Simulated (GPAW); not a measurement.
# Core-hole calculation of the F K edge in LiPF6 (R-3)

Aim: the near-edge shape at the F K edge of LiPF6 (R-3), and what the core hole does to it.

Main program and level: GPAW 26.7.0; X-ray absorption from dipole matrix elements to empty bands, plane-wave PAW LDA.

## 1. Set-up

The structure is trigonal, space group R-3 (No. 148). Conventional cell: a = 4.803 Å, b = 4.803 Å, c = 12.461 Å, α = 90.00°, β = 90.00°, γ = 120.00°. P has 6 F at 1.62 Å nearest. Nearest to F lie 1 P at 1.62 Å and 1 Li at 1.99 Å. Nearest to Li lie 6 F at 1.99 Å. Farther neighbours and most contacts between anions are not listed.

Structure file:

```cif
data_structure
_symmetry_space_group_name_H-M 'R-3:H'
_symmetry_Int_Tables_number 148
_cell_length_a 4.8025
_cell_length_b 4.8025
_cell_length_c 12.4613
_cell_angle_alpha 90.000
_cell_angle_beta 90.000
_cell_angle_gamma 120.000
_cell_volume 248.91
loop_
_atom_site_label
_atom_site_type_symbol
_atom_site_symmetry_multiplicity
_atom_site_Wyckoff_symbol
_atom_site_fract_x
_atom_site_fract_y
_atom_site_fract_z
_atom_site_occupancy
P1 P 3 a 0.00000 0.00000 0.00000 1
F1 F 18 f 0.62453 0.03990 0.25854 1
Li1 Li 3 b 0.33333 0.66667 0.16667 1
```

## 2. Ground state of the crystal

The ground state comes first: it tells whether the system has a gap, which decides how the excited electron is treated.

The input, scf.py:

```python
import numpy as np
from ase import Atoms
from ase.parallel import parprint, paropen
from gpaw import GPAW, PW, FermiDirac, Mixer, MixerDif, setup_paths
from gpaw.test import gen
setup_paths.insert(0, '.')
gen('F', name='nch1s', xcname='LDA', corehole=(1, 0, 0), write_xml=True)
from gpaw.mpi import world
world.barrier()

atoms = Atoms('PF6Li',
    cell=[[2.40126302, 1.38636985, 4.15377473],
     [-2.40126302, 1.38636985, 4.15377473],
     [0, -2.7727397, 4.15377473]],
    scaled_positions=[[0, 0, 0],
     [0.32608429, 0.1169386, 0.7813682],
     [0.7813682, 0.32608429, 0.1169386],
     [0.1169386, 0.7813682, 0.32608429],
     [0.2186318, 0.67391571, 0.8830614],
     [0.8830614, 0.2186318, 0.67391571],
     [0.67391571, 0.8830614, 0.2186318],
     [0.5, 0.5, 0.5]],
    pbc=True)
atoms.calc = calc = GPAW(legacy_gpaw=True, mode=PW(500, force_complex_dtype=True), xc='LDA', setups={1: 'nch1s'},
    kpts={'size': (6, 6, 6), 'gamma': True}, occupations=FermiDirac(0.05),
    charge=0, mixer=Mixer(0.1, 5, 50), maxiter=150,
    convergence={'density': 0.0001, 'eigenstates': 1e-6}, txt='scf.txt')
energy = atoms.get_potential_energy() + calc.get_reference_energy()
ef = calc.get_fermi_level()
out = dict(energy=energy, fermi=ef, forces=atoms.get_forces().tolist())
parprint(f'all-electron energy {energy:.4f} eV, Fermi level {ef:.4f} eV')
ev = np.array([[calc.get_eigenvalues(k, s) for k in range(len(calc.get_ibz_k_points()))] for s in range(calc.get_number_of_spins())])
out['homo'], out['lumo'], out['counts'] = ev[ev < ef].max(), ev[ev > ef].min(), sorted(set((ev < ef).sum((0, 2)).tolist()))
out['filled'] = (ev[:, 0] < ef).sum(1).tolist()
import json
with paropen('out.json', 'w') as f:
    json.dump(out, f)
```

Launch:

```bash
$ OMP_NUM_THREADS=1 mpirun -n 4 gpaw python scf.py
```

Numbers of over 12 decimals in the logs are rounded to 6 here.

Output:

```text
Input parameters:
  convergence: {density: 0.0001,
                eigenstates: 1e-06}
  kpts: {gamma: True,
         size: (6, 6, 6)}
  maxiter: 150
  mixer: {backend: pulay,
          beta: 0.1,
          method: separate,
          nmaxold: 5,
          weight: 50}
  mode: {ecut: 500.0,
         force_complex_dtype: True,
         name: pw}
  occupations: {fixmagmom: False,
                name: fermi-dirac,
                width: 0.05}
  setups: {1: nch1s}

Initialize ...

[... PAW data sets ...]

Reference energy: -25665.967353  # eV

Spin-paired calculation

[... convergence settings ...]
Symmetries present (total): 1
  [... symmetry matrices ...]

216 k-points: 6 x 6 x 6 Monkhorst-Pack grid + [1/12,1/12,1/12]
112 k-points in the irreducible part of the Brillouin zone
       k-points in crystal coordinates                weights
   0:     0.00000000    0.00000000    0.00000000          1/216
   1:     0.00000000    0.00000000    0.16666667          2/216
   2:     0.00000000    0.00000000    0.33333333          2/216
   3:     0.00000000    0.00000000    0.50000000          1/216
   4:     0.00000000    0.16666667   -0.33333333          2/216
   5:     0.00000000    0.16666667   -0.16666667          2/216
   6:     0.00000000    0.16666667    0.00000000          2/216
   7:     0.00000000    0.16666667    0.16666667          2/216
   8:     0.00000000    0.16666667    0.33333333          2/216
   9:     0.00000000    0.16666667    0.50000000          2/216
          ...
 111:     0.50000000    0.50000000    0.50000000          1/216

Wave functions: Plane wave expansion
  Cutoff energy: 500.000 eV
  Number of coefficients (min, max): 2089, 2124
  Pulay-stress correction: 0.000000 eV/Ang^3 (de/decut=0.000000)
  Using FFTW library
  Wavefunction extrapolation:
    Improved wavefunction reuse through dual PAW basis

Occupation numbers: Fermi-Dirac:
  width: 0.0500  # eV

Eigensolver
   Davidson(niter=2)

Densities:
  Coarse grid: 27*27*27 grid
  Fine grid: 54*54*54 grid
  Total Charge: 0.000000

Density mixing:
  Method: separate
  Backend: pulay
  Linear mixing parameter: 0.1
  old densities: 5
  Width of damping distribution: 1.1
  Damping of long wavelength oscillations: 50

[... Hamiltonian set-up ...]
Number of atoms: 8
Number of atomic orbitals: 32
Number of bands in calculation: 32
Number of valence electrons: 48
Bands to converge: occupied

... initialized

Initializing position-dependent things.

Density initialized from atomic densities
Creating initial wave functions:
  32 bands from LCAO basis set

            F
         F      F
            Li
        F      F
            F

            P

Atomic positions and initial magnetic moments

Positions:
   0 P      0.000000    0.000000    0.000000    ( 0.0000,  0.0000,  0.0000)
   1 F      0.502214   -1.552337    5.085845    ( 0.0000,  0.0000,  0.0000)
   2 F      1.093256    1.211098    5.085845    ( 0.0000,  0.0000,  0.0000)
   3 F     -1.595470    0.341239    5.085845    ( 0.0000,  0.0000,  0.0000)
   4 F     -1.093256   -1.211098    7.375479    ( 0.0000,  0.0000,  0.0000)
   5 F      1.595470   -0.341239    7.375479    ( 0.0000,  0.0000,  0.0000)
   6 F     -0.502214    1.552337    7.375479    ( 0.0000,  0.0000,  0.0000)
   7 Li     0.000000    0.000000    6.230662    ( 0.0000,  0.0000,  0.0000)

Unit cell:
           periodic     x           y           z      points  spacing
  1. axis:    yes    2.401263    1.386370    4.153775    27     0.1461
  2. axis:    yes   -2.401263    1.386370    4.153775    27     0.1461
  3. axis:    yes    0.000000   -2.772740    4.153775    27     0.1461

  Lengths:   4.994190   4.994190   4.994190
  Angles:   57.476811  57.476811  57.476811

Effective grid spacing dv^(1/3) = 0.1615

iter:   1   -46.105622
iter:   2   -44.840149   -1.45  -1.10
iter:   3   -43.376503   -0.75  -1.19
iter:   4   -43.482823   -1.92  -1.56
iter:   5   -43.367416   -1.84  -1.85
iter:   6   -43.371163   -3.90  -2.86
iter:   7   -43.367705c  -4.05  -2.61
iter:   8   -43.367288c  -4.42  -2.98
iter:   9   -43.367263c  -5.75  -3.28
iter:  10   -43.367194c  -5.00  -3.42
iter:  11   -43.367195c  -6.21c -4.39c

Converged after 11 iterations.

Dipole moment: (0.000000, -0.000000, -0.000000) |e|*Ang

Energy contributions relative to reference atoms: (reference = -25665.967353)

Kinetic:        +42.143617
Potential:      -36.897992
External:        +0.000000
XC:             -49.872242
Entropy (-ST):   -0.000000
Local:           +1.259421
SIC:             +0.000000
--------------------------
Free energy:    -43.367195
Extrapolated:   -43.367195

Showing only first 2 kpts
 Kpt  Band  Eigenvalues  Occupancy
  0    22     -1.19682    2.00000
  0    23     -1.19682    2.00000
  0    24      6.88108    0.00000
  0    25     10.64037    0.00000

  1    22     -1.21023    2.00000
  1    23     -1.19517    2.00000
  1    24      7.18747    0.00000
  1    25     10.48822    0.00000

Fermi level: 2.08563

Gap: 8.076 eV
Transition (v -> c):
  (s=0, k=6, n=23, [0.00, 0.17, 0.00]) -> (s=0, k=0, n=24, [0.00, 0.00, 0.00])
Direct/indirect transitions are different
Direct gap: 8.078 eV
Transition at: (s=0, k=0, n=23, [0.00, 0.00, 0.00])

Forces in eV/Ang:
  0 P    -0.00000   -0.00000   -0.00000
  1 F     0.07107    0.13104    0.10106
  2 F    -0.14903   -0.00397    0.10106
  3 F     0.07795   -0.12708    0.10106
  4 F     0.14903    0.00397   -0.10106
  5 F    -0.07795    0.12708   -0.10106
  6 F    -0.07107   -0.13104   -0.10106
  7 Li   -0.00000    0.00000    0.00000
Scalar-relativistic atomic LDA calculation for F (Fluorine, Z=9)
Core hole in 1s state (1s occupation: 2.0)
300 radial gridpoints.
|------------------------------------------------|
|------------------------------------------------|
[... the atom generator's iteration count ...]

Energy contributions:
-------------------------
Kinetic:      +98.924702
XC:            -9.628727
Potential:   -188.480882
-------------------------
Total:        -99.184907

state      eigenvalue         ekin         rmax
-----------------------------------------------
1s^2.0 :   -24.213779    36.855229        0.115
2s^2.0 :    -1.089490     4.159703        0.767
2p^5.0 :    -0.415007     3.378968        0.703
-----------------------------------------------
(units: Bohr and Hartree)

Generating PAW setup
Kinetic energy of the core from tauc = 73.784289
Cutoffs:
rc(s)=1.200
rc(p)=1.200
rc(d)=1.200
rc(vbar)=1.080
rc(comp)=1.200
rc(nct)=1.200

Kinetic energy of the core states: 73.710458
Charge: 0.0
Core electrons: 2.0
Valence electrons: 7.0
Pseudo-core charge: 0.000387
Shape function alpha=6.944
Pseudo-electron charge 6.013308
state    eigenvalue         norm
--------------------------------
2s(2) :    -1.089490     1.062936
*s    :    -0.089490
2p(5) :    -0.415007     0.777410
*p    :     0.584993
*d    :     0.000000
--------------------------------

Diagonalizing with gridspacing h=0.050

state   all-electron     PAW
-------------------------------
2s:      -1.089490    -1.091166
2p:      -0.415007    -0.417133
*d:                    0.051257
*f:                    0.077758
-------------------------------
all-electron energy -25709.3345 eV, Fermi level 2.0856 eV
```

The job ended after 27 s (4 MPI ranks of Intel Xeon 6975P-C (Granite Rapids), shared host; peak memory 0.26 GiB; 1.8 min of CPU time).

The mesh shows a gap of 8.08 eV, so the hole is first treated in a charged cell, without the excited electron.

## 3. Spectrum without a core hole, F atom 2

This cheap baseline ignores the attraction of the hole: it shows the absorber's empty states as they are in the ground state. The data set with a hole of occupation 0 only carries the core orbital.

The absorber has 1 P at 1.62 Å and 1 Li at 1.99 Å (bent, 147°, site symmetry 1).

The input, xas.py:

```python
import numpy as np
from ase import Atoms
from ase.parallel import parprint, paropen
from gpaw import GPAW, PW, FermiDirac, Mixer, MixerDif, setup_paths
from gpaw.test import gen
setup_paths.insert(0, '.')
gen('F', name='nch1s', xcname='LDA', corehole=(1, 0, 0), write_xml=True)
from gpaw.mpi import world
world.barrier()

atoms = Atoms('PF6Li',
    cell=[[2.40126302, 1.38636985, 4.15377473],
     [-2.40126302, 1.38636985, 4.15377473],
     [0, -2.7727397, 4.15377473]],
    scaled_positions=[[0, 0, 0],
     [0.32608429, 0.1169386, 0.7813682],
     [0.7813682, 0.32608429, 0.1169386],
     [0.1169386, 0.7813682, 0.32608429],
     [0.2186318, 0.67391571, 0.8830614],
     [0.8830614, 0.2186318, 0.67391571],
     [0.67391571, 0.8830614, 0.2186318],
     [0.5, 0.5, 0.5]],
    pbc=True)
atoms.calc = calc = GPAW(legacy_gpaw=True, mode=PW(500, force_complex_dtype=True), xc='LDA', setups={1: 'nch1s'},
    kpts={'size': (6, 6, 6), 'gamma': True}, occupations=FermiDirac(0.02),
    charge=0, mixer=Mixer(0.1, 5, 50), maxiter=150,
    convergence={'density': 0.0001, 'eigenstates': 1e-6}, txt='scf.txt')
energy = atoms.get_potential_energy() + calc.get_reference_energy()
ef = calc.get_fermi_level()
out = dict(energy=energy, fermi=ef, forces=atoms.get_forces().tolist())
parprint(f'all-electron energy {energy:.4f} eV, Fermi level {ef:.4f} eV')
ev = np.array([[calc.get_eigenvalues(k, s) for k in range(len(calc.get_ibz_k_points()))] for s in range(calc.get_number_of_spins())])
out['homo'], out['lumo'], out['counts'] = ev[ev < ef].max(), ev[ev > ef].min(), sorted(set((ev < ef).sum((0, 2)).tolist()))
out['filled'] = (ev[:, 0] < ef).sum(1).tolist()

from ase.units import Ha
from gpaw.xas import dipole_matrix_elements
nb = int(calc.get_number_of_electrons() / 2) + 53
top, nb = nb, nb + 8 + nb // 12
nscf = calc.fixed_density(kpts={'size': (5, 5, 5), 'gamma': True}, nbands=nb,
    convergence={'bands': top, 'eigenstates': 5e-3}, maxiter=60, txt='nscf.txt')
cell = atoms.cell.array
ops = [cell.T @ U.T @ np.linalg.inv(cell.T) for U in nscf.wfs.kd.symmetry.op_scc]
filled = [24]  # bands filled in the ground state, by spin
E = np.arange(-25, 34, 0.1)
fwhm = np.interp(E, [4, 25], [0.9, 3.5])
Y, X, zero, highest = 0, 0, 1e9, 1e9
for spin in range(nscf.get_number_of_spins()):
    wfs = nscf.wfs
    mine = wfs.bd.get_slice()  # this rank's bands
    A = dipole_matrix_elements(wfs.setups[1])
    eps = np.zeros((wfs.kd.nibzkpts, nb))
    d = np.zeros((3, A.shape[1], wfs.kd.nibzkpts, nb), complex)
    for kpt in wfs.kpt_u:
        if kpt.s == spin and 1 in kpt.P_ani:
            eps[kpt.k, mine] = kpt.eps_n * Ha
            d[:, :, kpt.k, mine] = (kpt.weight * wfs.nspins / 2) ** 0.5 * np.inner(A, kpt.P_ani[1])
    world.sum(eps)
    world.sum(d)
    T = np.einsum('amkn,bmkn->abkn', d, d.conj()).real
    T = sum(np.einsum('ai,ijkn,bj->abkn', R, T, R) for R in ops) / len(ops)
    empty = np.ones_like(eps, bool) & (np.arange(nb) >= filled[spin])
    zero, highest = min(zero, eps[empty].min()), min(highest, eps[:, top - 1].min())
    lines = [(eps, T, empty)] if spin == 0 else lines + [(eps, T, empty)]
for eps, T, empty in lines:
    f = np.einsum('aakn->akn', T).reshape(3, -1)
    x = eps.ravel() - zero
    w = np.interp(x, E, fwhm) / 2.35482
    g = np.exp(-0.5 * ((E[:, None] - x) / w) ** 2) / (w * (2 * np.pi) ** 0.5)
    Y = Y + (f * empty.ravel()) @ g.T
    X = X + (f * ~empty.ravel()) @ g.T
out.update(E=E.round(2).tolist(), xas=Y.tolist(), xes=X.tolist(), zero=zero, valid=highest - zero, nk=len(eps), nb=nb)
for i in range(0, len(E), 10):
    parprint(f'{E[i]:7.2f}', *(f'{v:10.3e}' for v in Y[:, i]))
import json
with paropen('out.json', 'w') as f:
    json.dump(out, f)
```

Launch:

```bash
$ OMP_NUM_THREADS=1 mpirun -n 4 gpaw python xas.py
```

Output:

```text
Input parameters:
  convergence: {density: 0.0001,
                eigenstates: 1e-06}
  kpts: {gamma: True,
         size: (6, 6, 6)}
  maxiter: 150
  mixer: {backend: pulay,
          beta: 0.1,
          method: separate,
          nmaxold: 5,
          weight: 50}
  mode: {ecut: 500.0,
         force_complex_dtype: True,
         name: pw}
  occupations: {fixmagmom: False,
                name: fermi-dirac,
[...]
*p    :     0.584993
*d    :     0.000000
--------------------------------

Diagonalizing with gridspacing h=0.050

state   all-electron     PAW
-------------------------------
2s:      -1.089490    -1.091166
2p:      -0.415007    -0.417133
*d:                    0.051257
*f:                    0.077758
-------------------------------
all-electron energy -25709.3345 eV, Fermi level 2.0856 eV
[...]
32.00  3.914e-05  3.888e-05  4.473e-05
  33.00  3.799e-05  3.525e-05  3.891e-05
[key lines of the parts left out:]
Converged after 11 iterations.
Dipole moment: (0.000000, -0.000000, -0.000000) |e|*Ang
Free energy:    -43.367195
Fermi level: 2.08563
```

It took 47 s on 4 MPI ranks; peak memory 0.38 GiB.

The F K spectrum, F atom 2, no core hole (energy from the lowest empty level; intensity scaled to a mean of 1 over the first 20 eV; polarised curves are means over the symmetry-equivalent atoms):

```csv
E (eV),isotropic,ε ⊥ c,ε ∥ c
-2.0,0.00,0.00,0.00
-1.4,0.00,0.00,0.00
-0.8,0.00,0.00,0.00
-0.2,0.03,0.03,0.03
0.4,0.26,0.26,0.24
1.0,1.02,1.02,1.00
1.6,1.30,1.29,1.33
2.2,0.28,0.27,0.29
2.8,0.05,0.05,0.05
3.4,0.48,0.45,0.52
4.0,1.01,0.99,1.06
4.6,1.17,1.23,1.06
5.2,1.31,1.37,1.19
5.8,1.44,1.52,1.29
6.4,1.52,1.59,1.36
7.0,1.50,1.56,1.39
7.6,1.72,1.77,1.62
8.2,2.20,2.23,2.14
8.8,2.64,2.63,2.64
9.4,2.83,2.77,2.94
10.0,2.58,2.45,2.82
10.6,1.89,1.73,2.21
11.2,1.22,1.06,1.54
11.8,0.80,0.69,1.02
12.4,0.59,0.55,0.66
13.0,0.51,0.52,0.48
13.6,0.50,0.54,0.41
14.2,0.51,0.57,0.39
14.8,0.53,0.59,0.39
15.4,0.51,0.57,0.40
16.0,0.47,0.51,0.39
16.6,0.41,0.44,0.36
17.2,0.37,0.39,0.32
17.8,0.35,0.37,0.31
18.4,0.37,0.38,0.34
19.0,0.40,0.40,0.40
19.6,0.43,0.42,0.45
20.2,0.46,0.44,0.49
20.8,0.49,0.47,0.53
21.4,0.54,0.52,0.56
22.0,0.60,0.59,0.61
22.6,0.67,0.67,0.67
23.2,0.74,0.74,0.72
23.8,0.79,0.80,0.76
24.4,0.81,0.83,0.78
25.0,0.82,0.85,0.77
25.6,0.83,0.86,0.77
26.2,0.84,0.88,0.76
26.8,0.86,0.91,0.77
27.4,0.87,0.92,0.79
28.0,0.88,0.91,0.81
28.6,0.87,0.89,0.84
29.2,0.86,0.85,0.87
29.8,0.84,0.81,0.89
30.4,0.83,0.79,0.91
```

Main maxima below 24 eV (height): 1.4 eV (1.42) and 9.4 eV (2.83). A K edge sees empty p states on the absorber.

The same matrix elements for filled bands give the F K emission of F atom 2 (ground-state approximation; energy from the lowest empty level, largest value 1):

```csv
E (eV),emission
-24.00,0.00
-23.25,0.00
-22.50,0.00
-21.75,0.00
-21.00,0.00
-20.25,0.00
-19.50,0.00
-18.75,0.00
-18.00,0.00
-17.25,0.01
-16.50,0.08
-15.75,0.03
-15.00,0.00
-14.25,0.09
-13.50,0.40
-12.75,0.08
-12.00,0.24
-11.25,0.63
-10.50,0.34
-9.75,0.57
-9.00,1.00
-8.25,0.82
-7.50,0.16
-6.75,0.00
-6.00,0.00
-5.25,0.00
-4.50,0.00
-3.75,0.00
-3.00,0.00
-2.25,0.00
-1.50,0.00
-0.75,0.00
0.00,0.00
0.75,0.00
1.50,0.00
2.25,0.00
3.00,0.00
```

Emission maxima: -16.4 eV (0.09), -13.6 eV (0.40), -11.2 eV (0.64) and -9.0 eV (1.00).

## 4. Reference energy of the cell

The photon energy needs a difference of total energies, so the cell and mesh of the coming hole run are first run without a hole.

This run holds the same structure in another cell (a 4.994 → 4.803 Å, b 4.994 → 4.803 Å, α 57.5 → 118.7°, β 57.5 → 90.0°, γ 57.5 → 120.0°).

Edit scf.py of step 2 so:

```diff
@@ -11,16 +11,16 @@
 atoms = Atoms('PF6Li',
-    cell=[[2.40126302, 1.38636985, 4.15377473],
-     [-2.40126302, 1.38636985, 4.15377473],
-     [0, -2.7727397, 4.15377473]],
+    cell=[[4.80252604, 0, 0],
+     [-2.40126302, -4.15910955, 0],
+     [0, 2.7727397, -4.15377473]],
     scaled_positions=[[0, 0, 0],
-     [0.32608429, 0.1169386, 0.7813682],
-     [0.7813682, 0.32608429, 0.1169386],
-     [0.1169386, 0.7813682, 0.32608429],
-     [0.2186318, 0.67391571, 0.8830614],
-     [0.8830614, 0.2186318, 0.67391571],
-     [0.67391571, 0.8830614, 0.2186318],
-     [0.5, 0.5, 0.5]],
+     [0.8830614, 0.55697711, 0.77560891],
+     [0.67391571, 0.89254751, 0.77560891],
+     [0.2186318, 0.1016932, 0.77560891],
+     [0.32608429, 0.10745249, 0.22439109],
+     [0.7813682, 0.8983068, 0.22439109],
+     [0.1169386, 0.44302289, 0.22439109],
+     [0.5, 0, 0.5]],
     pbc=True)
 atoms.calc = calc = GPAW(legacy_gpaw=True, mode=PW(500, force_complex_dtype=True), xc='LDA', setups={1: 'nch1s'},
-    kpts={'size': (6, 6, 6), 'gamma': True}, occupations=FermiDirac(0.05),
+    kpts={'size': (5, 5, 5), 'gamma': True}, occupations=FermiDirac(0.02),
     charge=0, mixer=Mixer(0.1, 5, 50), maxiter=150,
```

Launch:

```bash
$ OMP_NUM_THREADS=1 mpirun -n 4 gpaw python scf.py
```

Output:

```text
Input parameters:
  convergence: {density: 0.0001,
                eigenstates: 1e-06}
  kpts: {gamma: True,
         size: (5, 5, 5)}
  maxiter: 150
  mixer: {backend: pulay,
          beta: 0.1,
          method: separate,
          nmaxold: 5,
          weight: 50}
  mode: {ecut: 500.0,
         force_complex_dtype: True,
         name: pw}
  occupations: {fixmagmom: False,
                name: fermi-dirac,
[...]
--------------------------------
2s(2) :    -1.089490     1.062936
*s    :    -0.089490
2p(5) :    -0.415007     0.777410
*p    :     0.584993
*d    :     0.000000
--------------------------------

Diagonalizing with gridspacing h=0.050

state   all-electron     PAW
-------------------------------
2s:      -1.089490    -1.091166
2p:      -0.415007    -0.417133
*d:                    0.051257
*f:                    0.077758
-------------------------------
all-electron energy -25709.3344 eV, Fermi level 2.0853 eV
[key lines of the parts left out:]
Converged after 11 iterations.
Dipole moment: (0.000000, 0.000000, -0.000000) |e|*Ang
Free energy:    -43.367078
Fermi level: 2.08530
```

Elapsed: 14 s, on 4 MPI ranks; peak memory 0.23 GiB; 54 s of CPU time.

Reference energy: -25709.334 eV with the cores included.

[end of part 1 of 3]

[Banner, clock and machine lines of the logs are left out without a mark of their own.]

[Logs are printed without paths, hosts, clocks, repeated set-up lines and the standing remarks that a program may print on its own settings, such as how far it seeks lower states.]

[Hosts, paths, dates, database ids (printed as entryN), source tags and the programs' standing remarks are cut or masked in the printed files.]

[Lists of maxima count a maximum above −3 eV only where it reaches 4 % of the highest in the window and stands out from its surroundings by 2 % of it (1.5 % where it reaches 55 %); shoulders and weaker maxima are passed over, and of the rest the first, up to two pre-edge ones and the few strongest are named.]
